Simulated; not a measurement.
**Band gap of InSe (R3m) from density functionals to GW**

Which level of theory is worth its cost for the gap of InSe (R3m)?

Program: an electronic-structure code. Level of theory: density functionals, hybrids and G0W0, plane waves, PAW. Results are calculated unless marked as measured.

This is a report of a sequence of runs, with most program output left out.

In doubt: masses and optical values from hybrid runs of this build are listed as unsure (step 8), which bears on the screening that GW takes from such a start.

## Step 1: Starting point

The structure is trigonal, space group R3m (No. 160). Conventional cell: a = 4.000 Å, b = 4.000 Å, c = 24.950 Å, α = 90.00°, β = 90.00°, γ = 120.00°. Nearest to In lie 3 Se at 2.64 Å and 1 In at 2.80 Å. In has 3 Se at 2.64 Å and 1 In at 2.80 Å nearest. Nearest to Se lie 3 In at 2.64 Å. Nearest to Se lie 3 In at 2.64 Å. Farther neighbours and most contacts between anions are not listed.

The cell and positions come from the Crystallography Open Database and are kept as given unless a step says otherwise. The default PAW set here is soft_2. Its files were made with PBE.

## Step 2: LDA on the 6×6×6 mesh

This step: DFT, LDA, plane waves, PAW.

input.yaml

```yaml
crystal:
  lattice:
    - [2.0, 1.1547005384, 8.3166666667]
    - [-2.0, 1.1547005384, 8.3166666667]
    - [0.0, -2.3094010768, 8.3166666667]
  atoms:
    - { symbol: In, position: [0.0, 0.0, 0.0] }
    - { symbol: In, position: [0.1122, 0.1122, 0.1122] }
    - { symbol: Se, position: [0.6155, 0.6155, 0.6155] }
    - { symbol: Se, position: [0.83, 0.83, 0.83] }
kpoints:
  mp_grid: { grid: [6, 6, 6] }
  band_path:
    path:
      - [0.0, 0.0, 0.0]
      - [-0.5, -0.5, -0.5]
      - [-0.5, -0.17951802, -0.82048198]
      - [-0.17951802, 0.17951802, -0.5]
      - [0.0, 0.0, -0.5]
      - [0.0, 0.33975901, -0.33975901]
      - [-0.33975901, 0.0, -0.66024099]
      - [-0.5, 0.0, -0.5]
    npoints: 1
hamiltonian:
  xc: lda
scf:
  occupations: { method: fixed }
  n_extra_bands: 5
output:
  eigenvalues: true
  forces: true
  stress: true
  write_density: true
  write_potential: true
  elf: true
  volumetric_format: npy
```

Run with:

```console
dft run input.yaml --threads 3 --pin off --max-ram 92160MiB --backend cuda --events-out ev --progress --plain --runs-dir out --devices 1 --max-vram 13GiB
```

Wall time 8.3 s (1 × NVIDIA H100 80GB HBM3 (shared by 6 runs) with 3 threads of AMD EPYC 7R13 (Zen 3), shared host); peak memory 0.99 GiB.

This step gave:

```yaml
pressure: -1.421 GPa
gap: 0.1755 eV
valence_top_at: T
conduction_bottom_at: T
least_direct_gap: 0.1755 eV
```

The gap is direct, at (-0.500, -0.500, -0.500).

## Step 3: r2SCAN on the 6×6×6 mesh

This step: DFT, r2SCAN, plane waves, PAW.

input.yaml, the sections that differ from step 2:

```yaml
kpoints:
  mp_grid: { grid: [6, 6, 6] }
  band_path:
    path:
      - [[0.0, 0.0, 0.0], [-0.5, -0.5, -0.5], [-0.5, -0.17951802, -0.82048198]]
      - [[-0.17951802, 0.17951802, -0.5], [0.0, 0.0, -0.5], [0.0, 0.0, 0.0], [0.0, 0.33975901, -0.33975901]]
      - [[-0.33975901, 0.0, -0.66024099], [-0.5, 0.0, -0.5], [0.0, 0.0, 0.0]]
    npoints: 10
hamiltonian:
  xc: r2scan
scf:
  occupations: { method: fermi_dirac, width: 0.02 }
  n_extra_bands: 5
# crystal, output: as in step 2
```

The job ended after 5.9 s (1 × NVIDIA H100 80GB HBM3 (shared by 6 runs) with 3 threads; peak memory 1.1 GiB).

Numbers from this step:

* pressure: 1.259 GPa
* filled bands: 29
* gap: 0.8167 eV
* valence top at: T
* conduction bottom at: T
* least direct gap: 0.8167 eV

The gap stands +0.64 eV against LDA.

## Step 4: r2SCAN+SOC on the 6×6×6 mesh

The many-body steps leave out spin-orbit coupling, so its effect is taken from a two-component run, with twice the bands.

This step: DFT, r2SCAN with spin-orbit coupling, plane waves, PAW.

input.yaml, the sections that differ from step 3:

```yaml
kpoints:
  mp_grid: { grid: [6, 6, 6] }
  band_path:
    path:
      - [0.0, 0.0, 0.0]
      - [-0.5, -0.5, -0.5]
      - [-0.5, -0.17951802, -0.82048198]
      - [-0.17951802, 0.17951802, -0.5]
      - [0.0, 0.0, -0.5]
      - [0.0, 0.33975901, -0.33975901]
      - [-0.33975901, 0.0, -0.66024099]
      - [-0.5, 0.0, -0.5]
    npoints: 1
scf:
  occupations: { method: fermi_dirac, width: 0.02 }
  n_extra_bands: 10
magnetization:
  noncollinear: true
  spin_orbit: true
output:
  eigenvalues: true
  forces: true
  stress: true
# crystal, hamiltonian: as in step 3
```

The job ended after 8.8 s (1 × NVIDIA H100 80GB HBM3 (shared by 6 runs) with 3 threads; peak memory 1.2 GiB).

This step gave:

```yaml
pressure: 1.220 GPa
gap: 0.7954 eV
valence_top_at: T
conduction_bottom_at: T
least_direct_gap: 0.7954 eV
```

The gap stands −0.02 eV against r2SCAN.

## Step 5: HSE06 on the 4×4×4 mesh

HSE06 mixes in a quarter of exact exchange at short range. Exchange couples all pairs of k points, which makes a full band path dear, so levels are read on the mesh and at chosen points.

This step: DFT, HSE06, plane waves, PAW.

Changes to input.yaml since step 4:

```diff
@@ -11,3 +11,3 @@
 kpoints:
-  mp_grid: { grid: [6, 6, 6] }
+  mp_grid: { grid: [4, 4, 4] }
   band_path:
@@ -24,12 +24,7 @@
 hamiltonian:
-  xc: r2scan
+  xc: hse06
 scf:
-  occupations: { method: fermi_dirac, width: 0.02 }
-  n_extra_bands: 10
-magnetization:
-  noncollinear: true
-  spin_orbit: true
+  occupations: { method: fixed }
+  n_extra_bands: 5
 output:
   eigenvalues: true
-  forces: true
-  stress: true
```

Run time: 27 s. Hardware: 1 × NVIDIA H100 80GB HBM3 (shared by 6 runs) with 3 threads; peak memory 1.6 GiB.

This step gave:

| Property | Result |
| --- | --- |
| gap | 1.129 eV |
| valence top at | T |
| conduction bottom at | T |
| least direct gap | 1.129 eV |

The gap stands +0.95 eV against LDA.

## Step 6: PBE0 on the 4×4×4 mesh

PBE0 differs from HSE06 by long-range exchange, so the pair shows what that tail is worth.

This step: DFT, PBE0, plane waves, PAW.

Changes to input.yaml since step 5:

```diff
@@ -24,3 +24,3 @@
 hamiltonian:
-  xc: hse06
+  xc: pbe0
 scf:
```

It took 25 s on 1 × NVIDIA H100 80GB HBM3 (shared by 6 runs) with 3 threads; peak memory 1.6 GiB; 45 s of CPU time.

Numbers from this step:

```
gap                  : 1.720 eV
valence top at       : T
conduction bottom at : T
least direct gap     : 1.720 eV
```

The gap stands +1.54 eV against LDA.

## Step 7: G0W0@r2SCAN, 4×4×4 mesh, 740 empty bands, screening to 200 eV

Now the one-shot GW correction: screening in the RPA, then the self-energy of the levels asked for.

This step: G0W0 on r2SCAN, plane waves, PAW.

input.yaml

```yaml
crystal:
  lattice:
    - [2.0, 1.1547005384, 8.3166666667]
    - [-2.0, 1.1547005384, 8.3166666667]
    - [0.0, -2.3094010768, 8.3166666667]
  atoms:
    - { symbol: In, position: [0.0, 0.0, 0.0] }
    - { symbol: In, position: [0.1122, 0.1122, 0.1122] }
    - { symbol: Se, position: [0.6155, 0.6155, 0.6155] }
    - { symbol: Se, position: [0.83, 0.83, 0.83] }
kpoints:
  mp_grid: { grid: [4, 4, 4] }
hamiltonian:
  xc: r2scan
scf:
  occupations: { method: fixed }
gw:
  n_empty_bands: 740
  ecut_chi: 200.0
  qp_bands: [v2, c2]
  qp_kpoints: band_edges
  screening: { model: contour_deformation }
```

Elapsed: 86 s, on 1 × NVIDIA H100 80GB HBM3 (shared by 6 runs) with 3 threads; peak memory 3.5 GiB; 2.6 min of CPU time.

Numbers from this step:

```yaml
bands_summed: 769
rpa_eps_infinity_on_this_mesh_eigenvalues: 8.108, 8.108, 12.29
plane_waves_in_the_screening_matrix: 721
g0w0_gap_on_the_mesh: 1.294 eV
k_of_the_valence_top: -0.5, -0.5, -0.5
k_of_the_conduction_bottom: -0.5, -0.5, -0.5
starting_gap_on_the_mesh: 0.8137 eV
least_direct_g0w0_gap_on_the_computed_points: 1.294 eV
```

The gap on the mesh goes from 0.81 eV to 1.29 eV, a correction of +0.48 eV. Between the two edge states, bare exchange in place of the xc potential would open the gap by 4.65 eV, and correlation takes back 4.17 eV.

## Step 8: G0W0@HSE06, 4×4×4 mesh, 343 empty bands, screening to 120 eV

One-shot GW remembers its start. Another functional's orbitals and levels show by how much. Bands and cutoff are not those of the step before, so part of the change comes from them.

This step: G0W0 on HSE06, plane waves, PAW.

Changes to input.yaml since step 7:

```diff
@@ -13,3 +13,3 @@
 hamiltonian:
-  xc: r2scan
+  xc: hse06
 scf:
@@ -17,4 +17,4 @@
 gw:
-  n_empty_bands: 740
-  ecut_chi: 200.0
+  n_empty_bands: 343
+  ecut_chi: 120
   qp_bands: [v2, c2]
```

It took 87 s on 1 × NVIDIA H100 80GB HBM3 (shared by 6 runs) with 3 threads; peak memory 2.1 GiB.

Numbers from this step:

| Property | Result |
| --- | --- |
| bands summed | 372 |
| RPA ε∞ on this mesh (eigenvalues) | 7.161, 7.161, 8.313 |
| plane waves in the screening matrix | 363 |
| G0W0 gap on the mesh | 1.470 eV |
| k of the valence top | -0.5, -0.5, -0.5 |
| k of the conduction bottom | -0.5, -0.5, -0.5 |
| starting gap on the mesh | 1.129 eV |
| least direct G0W0 gap on the computed points | 1.470 eV |

Against the run with 4×4×4 mesh, 740 empty bands, screening to 200 eV on r2SCAN, the gap moves by +0.18 eV, while the start moved by +0.32 eV.

## Step 9: G0W0@LDA, 4×4×4 mesh, 343 empty bands, screening to 120 eV

This step: G0W0 on LDA, plane waves, PAW.

Changes to input.yaml since step 8:

```diff
@@ -13,3 +13,3 @@
 hamiltonian:
-  xc: hse06
+  xc: lda
 scf:
```

Run time: 45 s. Hardware: 1 × NVIDIA H100 80GB HBM3 (shared by 6 runs) with 3 threads; peak memory 1.6 GiB.

Numbers from this step:

* bands summed: 372
* RPA ε∞ on this mesh (eigenvalues): 11.46, 11.46, 610.8
* plane waves in the screening matrix: 363
* G0W0 gap on the mesh: 0.7607 eV
* k of the valence top: -0.5, -0.5, -0.5
* k of the conduction bottom: -0.5, -0.5, -0.5
* starting gap on the mesh: 0.1705 eV
* least direct G0W0 gap on the computed points: 0.7607 eV

Against the run with 4×4×4 mesh, 343 empty bands, screening to 120 eV on HSE06, the gap moves by −0.71 eV, while the start moved by −0.96 eV.

## Step 10: Gap and cost by level

Times are wall times on 1 × NVIDIA H100 80GB HBM3 (shared by 6 runs) with 3 threads of AMD EPYC 7R13 (Zen 3), shared host, good to a factor of about two. G0W0 rows are gaps on the mesh, lowered by the amount that the mesh misses the start's edges, a rough step that assumes the same correction there, and left as they are where G0W0 moved an edge. Each GW time includes its own self-consistent start, and the row with a band path holds that path's cost.

| level | mesh | empty bands, cutoff | gap (eV) | least direct gap (eV) | time |
| --- | --- | --- | --- | --- | --- |
| LDA | 6×6×6 | - | 0.18 | 0.18 | 8.3 s |
| r2SCAN | 6×6×6 | - | 0.82 | 0.82 | 5.9 s |
| r2SCAN+SOC | 6×6×6 | - | 0.80 | 0.80 | 8.8 s |
| HSE06 | 4×4×4 | - | 1.13 | 1.13 | 27 s |
| PBE0 | 4×4×4 | - | 1.72 | 1.72 | 25 s |
| G0W0@r2SCAN | 4×4×4 | 740, 200 eV | 1.29 | - | 86 s |
| G0W0@HSE06 | 4×4×4 | 343, 120 eV | 1.47 | - | 87 s |
| G0W0@LDA | 4×4×4 | 343, 120 eV | 0.76 | - | 45 s |

## Step 11: What came out

```json
{"LDA": "0.18 eV", "r2SCAN": "0.82 eV", "r2SCAN+SOC": "0.80 eV", "HSE06": "1.13 eV", "PBE0": "1.72 eV", "G0W0@r2SCAN": "1.29 eV (769 bands)", "G0W0@HSE06": "1.47 eV (372 bands)", "G0W0@LDA": "0.76 eV (372 bands)", "how G0W0 is read": "gap on the mesh, lowered by the amount that the mesh misses the start's edges, a rough step that assumes the same correction there", "known limits": "not at the basis limit; screening runs away on this mesh; no spin-orbit coupling"}
```

The lowest rung within 0.25 eV of G0W0@r2SCAN is HSE06 (1.13 eV), though that yardstick moves with the start of G0W0. Of the functionals, HSE06 lies nearest G0W0@r2SCAN (−0.17 eV), at 0.31 times its time. The G0W0 values span 0.71 eV over their starting points, which themselves span 0.96 eV. PBE0 lies 0.59 eV above HSE06, from the long-range exchange that HSE06 screens away. Spin-orbit coupling changes the r2SCAN gap by −0.02 eV; only rows marked SOC hold it. The G0W0 rows differ in bands and cutoff, so their differences hold a basis part of either sign. Bands and cutoff are finite, so the gap is not at the basis limit. The miss can reach some tenths of an eV and take either sign; the mesh is an error of its own. For the LDA start: On this mesh the RPA ε∞ passes 90, more than nearly any semiconductor shows; a coarse mesh does this where one point with a narrow direct gap carries much weight. The screening is then too strong, and the G0W0 gap should not be taken as the material's.

[Paths, hosts, dates, memory and timing lines, banners, echoed tables and standing remarks are left out of the program output.]

[Logs are printed without paths, hosts, clocks, repeated set-up lines and the standing remarks that a program may print on its own settings, such as how far it seeks lower states.]

[Runs of the session that timed out or met a known fault of the program may be left out.]

[Cells called generated may have been cut or substituted from an entry of the Crystallography Open Database or the Materials Project.]

[Hosts, paths, dates, database ids (printed as entryN), source tags and the programs' standing remarks are cut or masked in the printed files.]
